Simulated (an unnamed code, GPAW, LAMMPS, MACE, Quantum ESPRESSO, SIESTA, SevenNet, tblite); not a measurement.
## Running liquid 62SiO2-17Al2O3-10MgO-10Na2O (mol %) at 2000 K (94 atoms) with GPAW

Aim: run liquid 62SiO2-17Al2O3-10MgO-10Na2O (mol %) at 2000 K (94 atoms) in GPAW and see how near its forces come to a plane-wave reference.

Calculated with GPAW 26.7.0; the method is named at each step.

## 1. The structure

The cell holds 94 atoms: 18 Si, 10 Al, 3 Mg, 6 Na and 57 O. Its edges and angles: a = 11.041 Å, b = 11.041 Å, c = 11.041 Å, α = 90.0°, β = 90.0°, γ = 90.0°. 94 atoms (18 Si, 10 Al, 3 Mg, 6 Na, 57 O) placed at random at 2.51 g/cm³, melted at 4000 K for 10 ps at fixed volume with the Morse and Coulomb pair potential with partial charges (Pedone, Malavasi, Menziani, Cormack and Segre, J. Phys. Chem. B 110, 11780 (2006)). Snapshot at the end of a hold of 10 ps at 2000 K and zero pressure.

The yardstick, on the same geometry:

- method: Kohn-Sham DFT, PBE, PAW, plane waves (unnamed code); cutoff 420 eV, Γ point, fermi-dirac smearing of 0.05 eV; PAW set soft_2
- r.m.s. force component: 2.18 eV/Å
- longest force: 9.468 eV/Å
- pressure: 4.055 GPa
- gap (highest filled to lowest empty level): 1.459 eV
- SCF cycles: 10
- time: 16 s on 4 threads of Arm Neoverse V2, shared host
- CPU time: 63 s

## 2. PBE, LCAO dzp, h 0.18 Å

Method: Kohn-Sham DFT, PBE, PAW, atomic orbitals (dzp).

run.py reads:

```python
import numpy as np
from ase.io import read
from gpaw import GPAW, FermiDirac

atoms = read("structure.xyz")
atoms.calc = GPAW(
    mode="lcao",
    basis="dzp",
    h=0.18,
    xc="PBE",
    kpts={"size": (1, 1, 1), "gamma": True},
    occupations=FermiDirac(0.05),
    maxiter=200,
    symmetry={"point_group": False},
    txt="gpaw.txt",
)
energy = atoms.get_potential_energy(force_consistent=True)
forces = atoms.get_forces()
print(f"energy {energy:.6f} eV")
print("forces (eV/A)")
for i, (a, f) in enumerate(zip(atoms, forces)):
    print(f"{i:4d} {a.symbol:2s} {f[0]:10.5f} {f[1]:10.5f} {f[2]:10.5f}")
print(f"Fermi level {atoms.calc.get_fermi_level():.4f} eV")
for k in range(len(atoms.calc.get_ibz_k_points())):
    for s in range(atoms.calc.get_number_of_spins()):
        e = atoms.calc.get_eigenvalues(kpt=k, spin=s)
        n = np.searchsorted(e, atoms.calc.get_fermi_level())
        print(f"k {k} spin {s} levels about the Fermi level:", np.round(e[max(n - 6, 0):n], 4).tolist(), "|", np.round(e[n:n + 6], 4).tolist())
```

structure.xyz reads:

```xyz
94
Lattice="11.04071 0.00000 0.00000 0.00000 11.04071 0.00000 0.00000 0.00000 11.04071" Properties=species:S:1:pos:R:3 pbc="T T T"
Si 6.20146 3.88015 2.24436
Si 8.86834 9.37533 8.77913
Si 8.88612 7.34340 4.73569
Si 10.41879 1.41122 1.29982
Si 8.98383 3.54208 8.67954
Si 7.13815 5.04218 6.40836
Si 2.96708 2.22956 4.47612
Si 6.05439 9.07491 5.18858
Si 2.51198 6.74709 6.92087
Si 0.68066 5.15358 8.95733
Si 6.48079 7.53308 8.08158
Si 10.77595 0.23859 6.67819
Si 5.05466 1.84645 0.33166
Si 3.29433 4.84886 2.59324
Si 8.04636 0.86868 10.33234
Si 9.05515 3.70129 2.99358
Si 5.70220 1.14404 5.98992
Si 3.88291 7.44541 9.67807
Al 3.41003 8.24796 3.21472
Al 10.14575 7.27793 10.52434
Al 4.25763 4.15970 6.15884
Al 8.99950 6.24926 1.65953
Al 3.23393 10.13338 0.14651
Al 4.37124 3.96604 9.39885
Al 8.64046 2.46362 5.57523
Al 7.23851 5.11803 10.66201
Al 0.77925 8.75020 5.14298
Al 1.65854 3.39524 0.14496
Mg 11.00593 10.86781 9.86167
Mg 1.12240 7.24823 2.22018
Mg 1.75039 10.96022 2.76194
Na 10.78368 4.74828 5.38301
Na 5.69082 7.27229 1.61835
Na 2.93661 1.40581 7.80854
Na 0.60249 2.74163 7.18187
Na 7.75919 9.52007 2.61742
Na 5.29711 10.19621 9.43881
O 7.91906 10.25020 9.78472
O 2.87036 6.54836 2.95880
O 7.31083 3.86204 3.31917
O 9.83374 1.27918 6.08961
O 7.20704 1.62354 5.39924
O 6.67256 6.05307 7.62869
O 3.17089 1.00217 3.33043
O 9.70556 5.02661 2.71911
O 0.27039 0.93007 2.38733
O 6.62906 1.09767 10.72517
O 4.46464 2.10447 5.55414
O 3.28814 6.94715 8.29367
O 5.19333 8.35484 4.11244
O 5.76756 1.01078 7.56951
O 1.59064 4.32641 9.81817
O 8.43102 4.42158 9.77787
O 9.32708 2.57017 2.07974
O 0.37660 2.36470 0.36677
O 3.67479 5.67967 6.11788
[... 34 atom lines left out ...]
O 4.10339 2.72352 10.51307
O 3.40473 8.93790 9.98842
O 5.72836 4.81309 9.92604
O 10.35033 7.49245 5.07343
```

Run with:

```console
$ OMP_NUM_THREADS=1 python run.py > output.txt
```

What it wrote:

```text
energy -608.110324 eV
forces (eV/A)
   0 Si    1.68515    3.14247   -2.10682
   1 Si    2.03367   -0.38607   -0.65246
   2 Si   -8.70955   -1.02063   -3.47386
   3 Si   -0.58905    7.02088   -0.40585
   4 Si   -4.70176   -4.36614   -1.10474
   5 Si    3.70214    2.73704    1.63613
   6 Si    3.71053   -2.52835   -3.20846
   7 Si    0.17893    0.30257    6.09634
   8 Si    3.96518   -8.92662    2.07013
   9 Si   -2.34562   -0.68292   -3.95140
  10 Si    0.95323    1.99211   -0.75356
  11 Si    1.02876   -1.74070    7.44875
  12 Si    3.10739   -4.94747   -0.85168
  13 Si   -4.51119    0.57659    3.40021
  14 Si    3.89413   -1.40472   -4.36374
  15 Si   -4.88710    0.78085    4.12707
  16 Si    3.11418   -2.00652    1.63573
  17 Si   -0.90643   -1.17512    1.87389
  18 Al    1.13173   -0.99722    5.01240
  19 Al   -2.90195    0.43692    1.74865
  20 Al   -4.49899   -3.96986    1.69518
  21 Al   -1.43282    0.81467    0.56639
  22 Al   -1.83631   -0.90186    2.35644
  23 Al    0.77283    2.58693   -0.72375
[...]
86 O     0.56984    0.35768   -1.27888
  87 O    -0.67241    3.84648   -1.54138
  88 O    -0.48422    0.39096    1.14406
  89 O     0.58325    0.71464    0.80653
  90 O    -3.37700    0.35487   -0.05169
  91 O     1.08871    2.63323   -1.24602
  92 O     0.14674    0.35825    0.89307
  93 O     5.22822    1.18559    1.53506
Fermi level 3.6646 eV
k 0 spin 0 levels about the Fermi level: [1.7166, 1.9706, 2.403, 2.6351, 2.8785, 3.0066] | [4.3189, 5.3613, 5.5753, 6.0413, 6.2387, 6.4618]
```

gpaw.txt:

```text
Input parameters:
  mode=LCAO(),
  basis={'default': 'dzp'},
  h=0.18,
  kpts=MonkhorstPack(size=(1, 1, 1), gamma=True),
  maxiter=200,
  occupations=Occupations(name='fermi-dirac', width=0.05, fixmagmom=False),
  symmetry=Symmetry(point_group=False),
  xc=XC(name='PBE')
Unit cell  # Å
| periodic |         x |         y |         z |   lengths |    angles |
|----------|-----------|-----------|-----------|-----------|-----------|
|      yes | 11.040710 |  0.000000 |  0.000000 | 11.040710 | 90.000000 |
|      yes |  0.000000 | 11.040710 |  0.000000 | 11.040710 | 90.000000 |
|      yes |  0.000000 |  0.000000 | 11.040710 | 11.040710 | 90.000000 |
Number of symmetries: 1
Symmetry operations  # r_c * U_cc + t_c -> r_c
|   | kind |            matrix            |
|---|------|------------------------------|
| 0 |  E   |  1, 0, 0,  0, 1, 0,  0, 0, 1 |
BZ-sampling:
  Number of BZ points: 1
  Number of IBZ points: 1
  Monkhorst-Pack size: [1, 1, 1]
  Monkhorst-Pack shift: [0, 0, 0]
[... lines left out ...]
eigensolver:
density mixing:
  MSR1-Mixer
occupation numbers:
  Fermi-Dirac:
    width: 0.0500  # eV
FastPoissonSolver using
    Stencil: 6*3+1=19 point O(h^6) finite-difference Laplacian
xc functional:
  name: PBE with 2 nearest neighbor stencil
interpolation: tri-quintic # 5. degree polynomial
convergence criteria:
- Maximum [total energy] change in last 3 cyles: 0.0005 eV / valence electron
- Maximum integral of absolute [dens]ity change: 0.0001 electrons / valence electron
- Maximum integral of absolute [eigenst]ate change: 4e-08 eV^2 / valence electron
maximum number of iterations: 200
SCF iterations
|iter     |      energy | eigst |  dens |
|---------|-------------|-------|-------|
|iter:   1| -674.178721 |      c|       |
|iter:   2| -657.041974 |      c| -0.79 |
|iter:   3| -607.781479 |      c| -0.84 |
|iter:   4| -607.991687 |      c| -1.43 |
|iter:   5| -608.226155 |      c| -1.72 |
|iter:   6| -608.113409c|      c| -2.20 |
|iter:   7| -608.110827c|      c| -2.95 |
|iter:   8| -608.110359c|      c| -3.24 |
|iter:   9| -608.110329c|      c| -3.75 |
|iter:  10| -608.110321c|      c| -4.17c|
Converged in 10 steps
Energy contributions relative to reference atoms: (reference = -367177.607970)
Energy contributions:
  Kinetic:         799.200631
  Coulomb:        -685.100275
  Zero:             10.914636
  External:          0.000000
  Xc:             -733.125310
  Entropy:          -0.000006
  Spinorbit:         0.000000
  ----------------------------
  Free energy:    -608.110324
  Extrapolated:   -608.110321
dipole moment: (30.365343, 17.518117, -29.910514)  # |e|*Ang
Fermi level: 3.665
Eigenvalues  # (at kpt = [0.000, 0.000, 0.000])
| band index |      eig [eV] | occ [0-2] |
|------------|---------------|-----------|
|          0 |       -73.506 |     2.000 |
|        ... |               |           |
|        250 |         1.552 |     2.000 |
|        251 |         1.599 |     2.000 |
[...]
|        265 |         6.760 |     0.000 |
|        ... |               |           |
|        313 |        10.331 |     0.000 |
Gap: 1.312 eV
Transition (v -> c):
  (s=0, k=0, n=257, [0.00, 0.00, 0.00]) -> (s=0, k=0, n=258, [0.00, 0.00, 0.00])
No difference between direct/indirect transitions
```

Banners, paths, timers and routine set-up lines are dropped from the logs unmarked, and long logs keep their key lines alone; longer cuts are marked.

Against the reference:

* r.m.s. force component: 2.424 eV/Å
* r.m.s. difference of force components: 383.1 meV/Å
* longest difference of force vectors: 1287 meV/Å
* force difference over r.m.s. force: 17.57 %
* slope of forces against the reference's: 1.103
* correlation of force components: 0.9918
* gap (highest filled to lowest empty level): 1.312 eV
* gap difference: -0.1467 eV

Length of the force difference by element (eV/Å):

| element | atoms | mean | most |
| --- | --- | --- | --- |
| Al | 10 | 0.50 | 0.95 |
| Mg | 3 | 0.24 | 0.39 |
| Na | 6 | 0.081 | 0.12 |
| O | 57 | 0.71 | 1.3 |
| Si | 18 | 0.50 | 0.84 |

Levels nearest the highest filled one (eV from it): -1.29, -1.04, -0.60, -0.37, -0.13, 0.00, 1.31, 2.35, 2.57, 3.03, 3.23, 3.46.

Local excerpt of 9 atoms (numbers count through the whole input) about Al25, picked at random; x, y, z are measured from there.

| atom | x | y | z | distance (Å) | Fx | Fy | Fz (eV/Å) |
| --- | --- | --- | --- | --- | --- | --- | --- |
| Al25 | 0.00 | 0.00 | 0.00 | 0.00 | -2.37 | -3.12 | 4.00 |
| O59 | 0.75 | 0.93 | -1.05 | 1.59 | 3.13 | 1.65 | -0.22 |
| O42 | -1.43 | -0.84 | -0.18 | 1.67 | -2.10 | -0.71 | -1.03 |
| O41 | 1.19 | -1.18 | 0.51 | 1.76 | -1.56 | 3.65 | -1.51 |
| O73 | -0.51 | 1.31 | 1.59 | 2.12 | 1.00 | -0.40 | -1.19 |
| Si16 | 0.41 | 1.24 | -2.58 | 2.89 | -4.89 | 0.78 | 4.13 |
| O40 | -1.33 | 1.40 | -2.26 | 2.97 | 1.49 | -1.40 | 3.29 |
| Si6 | -1.50 | 2.58 | 0.83 | 3.10 | 3.70 | 2.74 | 1.64 |
| Na32 | 2.14 | 2.28 | -0.19 | 3.14 | 0.48 | 1.02 | -0.03 |

Atoms are counted from 1 here, from 0 in the log.

Forces lie 18 % from the reference's.

## 3. PBE, LCAO sz(dzp), h 0.18 Å

Method: Kohn-Sham DFT, PBE, PAW, atomic orbitals (sz(dzp)).

Changes to run.py since step 2:

```diff
@@ -7,3 +7,3 @@
     mode="lcao",
-    basis="dzp",
+    basis="sz(dzp)",
     h=0.18,
```

structure.xyz is that of step 2.

What it wrote:

```text
energy -479.228970 eV
forces (eV/A)
   0 Si    0.54449    3.38538   -1.82648
   1 Si    1.91684   -0.88447   -1.54676
   2 Si   -9.62602   -0.82893   -2.82355
   3 Si   -1.98516    6.91737   -0.73831
   4 Si   -4.94326   -5.59000   -1.75274
   5 Si    3.93991    2.21447    1.25161
   6 Si    4.69312   -2.70298   -3.95192
   7 Si    0.36166    0.73392    7.09390
   8 Si    3.96335   -9.18875    1.76636
   9 Si   -2.33713   -1.22135   -3.90573
  10 Si    1.18059    1.83392    0.17926
  11 Si    0.66291   -2.12758    6.14667
  12 Si    3.78034   -6.29646   -0.66959
  13 Si   -4.99036    1.80234    3.82843
  14 Si    4.07719   -1.71636   -3.87834
  15 Si   -5.08365    0.12564    4.76054
  16 Si    2.94521   -2.01664   -0.23133
  17 Si    0.06583   -0.94667    1.16065
  18 Al    1.47052   -1.15939    6.17420
  19 Al   -1.75209    0.67134    0.46190
  20 Al   -4.08578   -3.92842    0.96916
  21 Al   -1.49490    0.62064    1.79240
  22 Al   -1.39599   -0.98998    2.83481
  23 Al   -0.11235    2.88464   -0.53922
[...]
86 O    -0.09603    0.89673   -1.43150
  87 O     0.27173    3.83361   -0.56021
  88 O    -1.40757    0.63850    1.06193
  89 O     0.86951    1.13286    1.85692
  90 O    -4.37866    1.83754   -1.06431
  91 O     1.01587    4.26473   -1.07587
  92 O     0.14501    0.08275    1.01995
  93 O     7.95189    1.56929    2.05791
Fermi level 4.5098 eV
k 0 spin 0 levels about the Fermi level: [3.0116, 3.352, 3.588, 3.8409, 3.9263, 4.0458] | [4.9686, 6.081, 6.4741, 6.8259, 7.0517, 7.2474]
```

gpaw.txt:

```text
Input parameters:
  mode=LCAO(),
  basis={'default': 'sz(dzp)'},
  h=0.18,
  kpts=MonkhorstPack(size=(1, 1, 1), gamma=True),
  maxiter=200,
  occupations=Occupations(name='fermi-dirac', width=0.05, fixmagmom=False),
  symmetry=Symmetry(point_group=False),
  xc=XC(name='PBE')
Unit cell  # Å
| periodic |         x |         y |         z |   lengths |    angles |
[... lines left out ...]
  Fermi-Dirac:
[... lines left out ...]
convergence criteria:
- Maximum [total energy] change in last 3 cyles: 0.0005 eV / valence electron
[... lines left out ...]
Converged in 11 steps
[... lines left out ...]
  Free energy:    -479.228970
  Extrapolated:   -479.228863
dipole moment: (31.711115, 15.912650, -30.183376)  # |e|*Ang
Fermi level: 4.510
Eigenvalues  # (at kpt = [0.000, 0.000, 0.000])
| band index |      eig [eV] | occ [0-2] |
|------------|---------------|-----------|
|          0 |       -73.166 |     2.000 |
|        ... |               |           |
|        250 |         2.865 |     2.000 |
|        251 |         2.900 |     2.000 |
[...]
|        265 |         7.563 |     0.000 |
|        ... |               |           |
|        313 |        11.782 |     0.000 |
Gap: 0.923 eV
Transition (v -> c):
  (s=0, k=0, n=257, [0.00, 0.00, 0.00]) -> (s=0, k=0, n=258, [0.00, 0.00, 0.00])
No difference between direct/indirect transitions
```

Compared with the plane-wave run:

```
r.m.s. force component                           : 2.868 eV/Å
r.m.s. difference of force components            : 1173 meV/Å
longest difference of force vectors              : 4858 meV/Å
force difference over r.m.s. force               : 53.79 %
slope of forces against the reference's          : 1.221
correlation of force components                  : 0.9279
gap (highest filled to lowest empty level) : 0.9228 eV
gap difference                                   : -0.5362 eV
```

This is a coarse setting, run to see what it loses.

Against the first run (18 %), the force difference from the reference is 54 %, with 406 basis functions against 1264: the smaller basis costs accuracy.

## 4. PBE, grid h 0.18 Å

Method: Kohn-Sham DFT, PBE, PAW, finite differences on a real-space grid.

Changes to run.py since step 3:

```diff
@@ -3,2 +3,3 @@
 from gpaw import GPAW, FermiDirac
+from ase.parallel import parprint as print
 
@@ -6,4 +7,3 @@
 atoms.calc = GPAW(
-    mode="lcao",
-    basis="sz(dzp)",
+    mode="fd",
     h=0.18,
@@ -14,2 +14,3 @@
     symmetry={"point_group": False},
+    nbands=313,
     txt="gpaw.txt",
```

structure.xyz is that of step 3.

Run with:

```console
$ OMP_NUM_THREADS=1 mpirun -np 2 gpaw python run.py > output.txt
```

What it wrote:

```text
energy -666.513247 eV
forces (eV/A)
   0 Si    1.75536    3.14856   -2.12601
   1 Si    2.18516   -0.23077   -0.49492
   2 Si   -8.56669   -1.11590   -3.58498
   3 Si   -0.45880    7.11097   -0.65333
   4 Si   -4.53130   -4.23737   -0.98022
   5 Si    3.48288    2.48125    1.73696
[...]
91 O     1.27620    2.33393   -1.01511
  92 O     0.19063    0.15827    0.90245
  93 O     4.69795    1.28276    1.35015
Fermi level 3.5873 eV
k 0 spin 0 levels about the Fermi level: [1.6082, 1.8905, 2.2767, 2.5101, 2.7253, 2.8425] | [4.3275, 5.3449, 5.5877, 6.0524, 6.1928, 6.4433]
```

gpaw.txt:

```text
Input parameters:
  mode=FD(),
  h=0.18,
  kpts=MonkhorstPack(size=(1, 1, 1), gamma=True),
  maxiter=200,
  nbands=313,
  occupations=Occupations(name='fermi-dirac', width=0.05, fixmagmom=False),
[... lines left out ...]
  Converge bands: occupied
[... lines left out ...]
  Fermi-Dirac:
[... lines left out ...]
convergence criteria:
- Maximum [total energy] change in last 3 cyles: 0.0005 eV / valence electron
[... lines left out ...]
Converged in 17 steps
[... lines left out ...]
  Free energy:    -666.513247
[... lines left out ...]
Fermi level: 3.587
[... lines left out ...]
|        ... |               |           |
|        250 |         1.484 |     2.000 |
|        251 |         1.533 |     2.000 |
[...]
|        265 |         6.735 |     0.000 |
|        ... |               |           |
|        312 |        10.328 |     0.000 |
Gap: 1.485 eV
Transition (v -> c):
  (s=0, k=0, n=257, [0.00, 0.00, 0.00]) -> (s=0, k=0, n=258, [0.00, 0.00, 0.00])
No difference between direct/indirect transitions
```

Hardware: 2 MPI ranks.

Against the reference:

- r.m.s. force component: 2.328 eV/Å
- r.m.s. difference of force components: 197.9 meV/Å
- longest difference of force vectors: 691.9 meV/Å
- force difference over r.m.s. force: 9.079 %
- slope of forces against the reference's: 1.066
- correlation of force components: 0.9983
- gap (highest filled to lowest empty level): 1.485 eV
- gap difference: 0.026 eV

Against the first run (18 %), the force difference from the reference is 9.1 % (17 SCF steps against 10).

(Continued in part 2 of 2.)

[Also dropped from logs without a mark: logging warnings of Python, and SIESTA's first energy breakdown and zero terms.]

[Logs are printed without paths, hosts, clocks, repeated set-up lines and the standing remarks that a program may print on its own settings, such as how far it seeks lower states.]

[Hosts, paths, dates, database ids (printed as entryN), source tags and the programs' standing remarks are cut or masked in the printed files.]

[This study's Quantum ESPRESSO runs used version 7.5.]
